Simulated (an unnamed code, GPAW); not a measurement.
## Te2Mo (model structure): second-harmonic generation and kin

Aim: the second-order susceptibility of Te2Mo (model structure), which has no centre of inversion. The cell was made here by substitution or stacking, whether or not such a phase is known. The cell is first relaxed with the unnamed code.

Calculated with GPAW 26.7.0; DFT, PBE, plane-wave PAW (GPAW data sets), scalar-relativistic, independent-particle second-harmonic generation.

## 1. The structure

The cell holds 3 atoms: 2 Te and 1 Mo. Cell: a = 3.594 Å, b = 3.594 Å, c = 30.959 Å, α = 90.0°, β = 90.0°, γ = 120.0°. All Se replaced by Te in a single layer of MoSe2. Vacuum lies along c. The height across the vacuum is the one that the program set for its solve, not the one typed.

## 2. Relaxation

The structure was built or cut out here, so it is relaxed before any spectrum is computed.

This step: DFT, PBE, plane-wave PAW, default files, scalar-relativistic, relaxation (unnamed code).

File input.yaml:

```yaml
crystal:
  lattice:
    - [3.5941655863, -2.9e-09, 0.0]
    - [-1.7970827907, 3.1126387046, 0.0]
    - [0.0, 0.0, 19.30763106]
  atoms:
    - { symbol: Te, position: [0.3333333333, 0.6666666667, 0.59274755] }
    - { symbol: Te, position: [0.3333333333, 0.6666666667, 0.40734783] }
    - { symbol: Mo, position: [0.0, 0.0, 0.50004769] }
  periodic: [true, true, false]
kpoints:
  mp_grid: { grid: [7, 7, 1] }
scf:
  occupations: { method: fermi_dirac, width: 0.05 }
hamiltonian:
  xc: pbe
output:
  forces: true
  stress: true
relax:
  f_tol: 0.02
  max_steps: 50
  cell: {}
```

Started as:

```sh
$ dft run input.yaml --threads 1 --pin off --max-ram 4096MiB --backend cpu --events-out ev --progress --plain --runs-dir out
```

Numbers of over 12 decimals in the logs are rounded to 6 here.

The program printed:

```text
[...]
F+E_penalty+E_count = -18916.72902811 eV   max|allowed force component| = 3.298e-4 eV/Å   (the final SCF, on the basis selected at the relaxed cell)
  cell:  # Å, volume = 338.8155 Å³
    - [3.554848, -2.8331725918912726e-9, 0.0]
    - [-1.777424, 3.078589, 0.0]
    - [0.0, 0.0, 30.959259]
  atoms:
    - { symbol: Te, position: [0.333333, 0.666667, 0.370251] }
    - { symbol: Te, position: [0.333333, 0.666667, 0.253455] }
    - { symbol: Mo, position: [4.111937129797071e-18, 3.289549702545187e-17, 0.311853] }
[key lines of the parts left out:]
SCF converged after 6 iterations
Free energy (F): -18916.729028 eV
Fermi energy:    -4.319037 eV
P = ½ c Tr σ = 0.0075 N/m
```

Wall time 30 s (1 thread of Arm Neoverse V1, shared host); peak memory 0.47 GiB.

With the open boundary the program solves in a cell lengthened to 31.0 Å along the normal; volumes below are of that cell.

Step by step:

| step | energy less that of the first step (eV) | largest force component (eV/Å) | volume (Å³) |
| --- | --- | --- | --- |
| 1 | 0.0000 | 0.0505 | 346.35 |
| 2 | -0.0040 | 0.2303 | 336.80 |
| 3 | -0.0087 | 0.0131 | 338.65 |
| 4 | -0.0087 | 0.0003 | 338.82 |
| 5* | -0.0084 | 0.0003 | 338.82 |

Relaxation steps marked * repeat the geometry before them on a plane-wave basis chosen anew for their cell, so energy and pressure can jump there.

The run keeps the 12 symmetry operations that it works with, so distortions that break them were not tested.

| cell as run | before | after | change |
| --- | --- | --- | --- |
| a (Å) | 3.594 | 3.555 | -1.1 % |
| b (Å) | 3.594 | 3.555 | -1.1 % |

The atoms that moved most (Å, along periodic axes as changes of fractional coordinates times the final cell, across vacuum about the mean position):

| atom | dx | dy | dz | length |
| --- | --- | --- | --- | --- |
| Te2 | 0.000 | 0.000 | -0.018 | 0.018 |
| Te1 | 0.000 | 0.000 | 0.018 | 0.018 |

The relaxed structure:

```
Te Mo
1.0
     3.55485    0.00000    0.00000
    -1.77742    3.07859    0.00000
     0.00000    0.00000   30.95926
Te Mo
2 1
Cartesian
  0.0000 2.0524 11.4627
  0.0000 2.0524 7.8468
  0.0000 0.0000 9.6547
```

The relaxation ends with a largest force component of 3.3e-4 eV/Å.

## 3. Ground state

The self-consistent density comes first; it also tells whether there is a gap, which decides the occupations and the need for a Drude term.

This step: DFT, PBE, plane-wave PAW (GPAW data sets), scalar-relativistic, ground state (GPAW 26.7.0).

The cell differs from the one that the last finished run ended in (c 30.959 → 19.308 Å).

File gs.py:

```python
from ase import Atoms
from ase.dft.bandgap import bandgap
from gpaw import GPAW, PW, FermiDirac

atoms = Atoms(['Te', 'Te', 'Mo'],
              cell=[[3.554848170529, -0.000000002814, 0.000000000000],
                    [-1.777424082827, 3.078588823682, 0.000000000000],
                    [0.000000000000, 0.000000000000, 19.307631060000]],
              scaled_positions=[[0.333333333333, 0.666666666667, 0.593638930200],
                                [0.333333333333, 0.666666666667, 0.406361069800],
                                [0.000000000000, 0.000000000000, 0.500000000000]],
              pbc=[True, True, False])
atoms.calc = GPAW(mode=PW(500), xc='PBE', kpts={'size': (7, 7, 1), 'gamma': True},
                  occupations=FermiDirac(0.05), maxiter=150, txt='gs.txt')
print('energy (eV)', atoms.get_potential_energy())
print('Fermi level (eV)', atoms.calc.get_fermi_level())
print('valence electrons', atoms.calc.get_number_of_electrons())
print('gap (eV)', bandgap(atoms.calc, output=None)[0])
print('direct gap (eV)', bandgap(atoms.calc, direct=True, output=None)[0])
atoms.calc.write('gs.gpw')
```

Started as:

```sh
$ OMP_NUM_THREADS=1 python gs.py
```

The program printed:

```text
__  _  _
 | _ |_)|_||  |
 |__||  | ||/\| - 26.7.0

Versions:
  Python: 3.12.14
  ASE:    3.29.0
  Numpy:  2.5.5
  Scipy:  1.18.1
  Libxc:  7.0.0

Input parameters:
  mode=PW(ecut=500.0),
  kpts=MonkhorstPack(size=(7, 7, 1), gamma=True),
  maxiter=150,
  occupations=Occupations(name='fermi-dirac', width=0.05, fixmagmom=False),
  xc=XC(name='PBE')

Diagonalizing LCAO Hamiltonian
Converting LCAO to pw mode

         Te

[...]
|          6 |        -5.219 |     2.000 |
[...]
|         18 |         4.230 |     0.000 |
|         19 |         4.947 |     0.000 |

Gap: 1.378 eV
Transition (v -> c):
  (s=0, k=6, n=12, [0.43, 0.29, 0.00]) -> (s=0, k=6, n=13, [0.43, 0.29, 0.00])
No difference between direct/indirect transitions
vacuum-level: 4.564  # V

--- standard output ---
energy (eV) -18.516718
Fermi level (eV) 0.218170
valence electrons 26.0
gap (eV) 1.377749
direct gap (eV) 1.377749
[key lines of the parts left out:]
Converged in 11 steps
Free energy:     -18.516719
dipole moment: (-12.435167, -8.103750, -0.000545)  # |e|*Ang
```

Read-outs, printed or worked out from the files:

```
energy                 : -18.52 eV
Fermi energy           : 0.2182 eV
gap on the k-mesh      : 1.378 eV
direct gap on the mesh : 1.378 eV
electrons              : 26
```

There is a gap, 1.38 eV on this mesh (points off the mesh can give less).

## 4. Momentum matrix elements

Second-order sums need momentum matrix elements between all pairs of bands on a mesh that isn't folded by the point group.

This step: DFT, PBE, plane-wave PAW (GPAW data sets), scalar-relativistic, bands at fixed density, momentum matrix elements (GPAW 26.7.0).

File nlo.py:

```python
from ase.dft.bandgap import bandgap
from gpaw import GPAW, FermiDirac
from gpaw.nlopt.matrixel import make_nlodata

calc = GPAW('gs.gpw').fixed_density(kpts={'size': (16, 16, 1), 'gamma': True}, nbands=35, convergence={'bands': 29},
                                    occupations=FermiDirac(0.001), symmetry={'point_group': False, 'time_reversal': True}, txt='nlo.txt')
print('gap (eV)', bandgap(calc, output=None)[0])
print('direct gap (eV)', bandgap(calc, direct=True, output=None)[0])
print('top band over the Fermi level (eV)', min(calc.get_eigenvalues(kpt=k)[28] for k in range(len(calc.get_ibz_k_points()))) - calc.get_fermi_level())
calc.write('nlo.gpw', mode='all')
make_nlodata('nlo.gpw', ni=1, nf=29).write('mml.npz')
```

Started as:

```sh
$ OMP_NUM_THREADS=1 python nlo.py
```

The program printed:

```text
Diagonalizing LCAO Hamiltonian
Converting LCAO to pw mode
convergence criteria:
- Maximum integral of absolute [eigenst]ate change: 4e-08 eV^2 / valence electron
maximum number of iterations: 150

SCF iterations
|iter     |      energy | eigst |  dens |
|iter:   1||             | +2.74 |       |
|iter:   2||             | +1.38 |       |
|iter:   3||             | +0.50 |       |
[...]
|iter:  11||             | -6.53 |       |
|iter:  12||             | -7.23 |       |
|iter:  13||             | -7.77c|       |
SCF steps: 13
  __  _  _
 | _ |_)|_||  |
[...]
Versions:
  Python: 3.12.14
  ASE:    3.29.0
  Numpy:  2.5.5
  Scipy:  1.18.1
  Libxc:  7.0.0

Input parameters:
  mode=PW(ecut=500.0),
  convergence={'bands': 29},
  gpts=array([ 20,  20, 100]),
  kpts=MonkhorstPack(size=(16, 16, 1), gamma=True),
  maxiter=150,
  nbands=35,
  occupations=Occupations(name='fermi-dirac', width=0.001, fixmagmom=False),
  parallel={},
  symmetry=Symmetry(point_group=False),
  xc=XC(name='PBE')

--- standard output ---
gap (eV) 1.135119
direct gap (eV) 1.135119
top band over the Fermi level (eV) 9.656759
Calculating momentum matrix elements for spin channel 0.
```

Numbers from this step:

* direct gap on the mesh: 1.135 eV

## 5. Second-harmonic generation

χ(2) couples two photons to one and vanishes in a crystal with a centre of inversion.

This step: DFT, PBE, plane-wave PAW (GPAW data sets), scalar-relativistic, independent-particle second-harmonic generation (GPAW 26.7.0).

File shg.py:

```python
import numpy as np
from gpaw.mpi import world
from gpaw.nlopt.basic import NLOData
from gpaw.nlopt.shg import get_shg

nlodata = NLOData.load('mml.npz', comm=world)
w = np.linspace(0.05, 6, 121)
for pol in ['xxy', 'xxz', 'zxx']:
    x = get_shg(nlodata, freqs=w, eta=0.05, pol=pol, eshift=0, gauge='lg', out_name=f'shg_{pol}.npy')
    np.savetxt(f'shg_{pol}.txt', np.c_[w, x[1].real * 1e12, x[1].imag * 1e12], fmt='%.5g', header='eV, Re and Im chi(2) in pm/V')
```

Started as:

```sh
$ OMP_NUM_THREADS=1 python shg.py
```

The program printed:

```text

--- standard output ---
Calculating SHG spectrum (in 1 cores).
Calculation in the lg gauge for element xxy.

Calculating SHG spectrum (in 1 cores).
Calculation in the lg gauge for element xxz.

Calculating SHG spectrum (in 1 cores).
Calculation in the lg gauge for element zxx.
```

This step gave:

| Quantity | Value |
| --- | --- |
| largest chi(2) component at low energy | 267.7 nm pm/V |
| largest chi(2) at a resonance | 1170 nm pm/V |

Sum at mesh points, not converged in k. |χ(2)(−2ω;ω,ω)| against pump photon energy; values in nm pm/V:

| pump photon energy (eV) | xxy | xxz | zxx |
| --- | --- | --- | --- |
| 0.2 | 301 | 3.4e-4 | 9.1e-5 |
| 0.4 | 484 | 5.7e-4 | 1.0e-4 |
| 0.6 | 946 | 0.00138 | 1.2e-4 |
| 0.8 | 662 | 3.4e-4 | 1.5e-4 |
| 1.0 | 912 | 6.7e-5 | 3.9e-4 |
| 1.2 | 809 | 9.1e-5 | 5.2e-4 |
| 1.4 | 655 | 1.8e-4 | 1.6e-4 |
| 1.6 | 486 | 3.8e-5 | 8.4e-5 |
| 1.8 | 567 | 9.9e-5 | 7.7e-5 |
| 2.0 | 774 | 1.2e-4 | 1.5e-4 |
| 2.2 | 795 | 2.5e-5 | 9.2e-5 |
| 2.4 | 640 | 2.8e-5 | 1.3e-4 |
| 2.6 | 281 | 3.5e-5 | 2.4e-5 |
| 2.8 | 409 | 4.5e-5 | 1.0e-4 |
| 3.0 | 211 | 2.3e-5 | 6.4e-5 |
| 3.2 | 47.2 | 1.4e-5 | 2.6e-5 |
| 3.4 | 136 | 1.5e-5 | 2.4e-5 |
| 3.6 | 145 | 4.2e-5 | 6.2e-5 |
| 3.8 | 192 | 7.6e-6 | 3.3e-5 |
| 4.0 | 146 | 1.2e-5 | 7.5e-5 |
| 4.2 | 131 | 5.5e-6 | 1.8e-5 |
| 4.4 | 127 | 1.0e-5 | 3.2e-5 |
| 4.6 | 243 | 4.7e-5 | 3.2e-5 |
| 4.8 | 119 | 3.0e-6 | 5.1e-5 |
| 5.0 | 65.2 | 2.0e-5 | 5.6e-5 |
| 5.2 | 85.9 | 1.4e-5 | 4.6e-5 |
| 5.4 | 42.1 | 2.2e-5 | 8.7e-5 |
| 5.6 | 24.7 | 2.2e-5 | 2.2e-5 |
| 5.8 | 15.3 | 7.2e-5 | 2.6e-5 |
| 6.0 | 7.09 | 6.2e-5 | 4.1e-5 |

## 6. Summary of results

```
largest chi(2) component at low energy (second-harmonic generation, xxy) : 268 nm pm/V
```

What this shows: The largest component at low energy is 268 nm pm/V; the highest resonance of the components run reaches 1170 nm pm/V on the program's fine grid, a height that hangs on mesh and broadening. Heights and fine structure depend on the k-mesh and the broadening typed. These are independent-particle sums without local fields or excitons, and a gap that is too small makes χ(2) too large. The scripts print values over the cell's volume; the tables give them times the cell height, 1.93 nm. Spin-orbit coupling is left out although heavy atoms are present. Besides steps told in other documents, this task had 1 run with a known fault of program or setting; those not told in a step above aren't shown.

[Machine, clock and banner lines and Python warnings are left out of the logs.]

[Logs are printed without paths, hosts, clocks, repeated set-up lines and the standing remarks that a program may print on its own settings, such as how far it seeks lower states.]

[Hosts, paths, dates, database ids (printed as entryN), source tags and the programs' standing remarks are cut or masked in the printed files.]
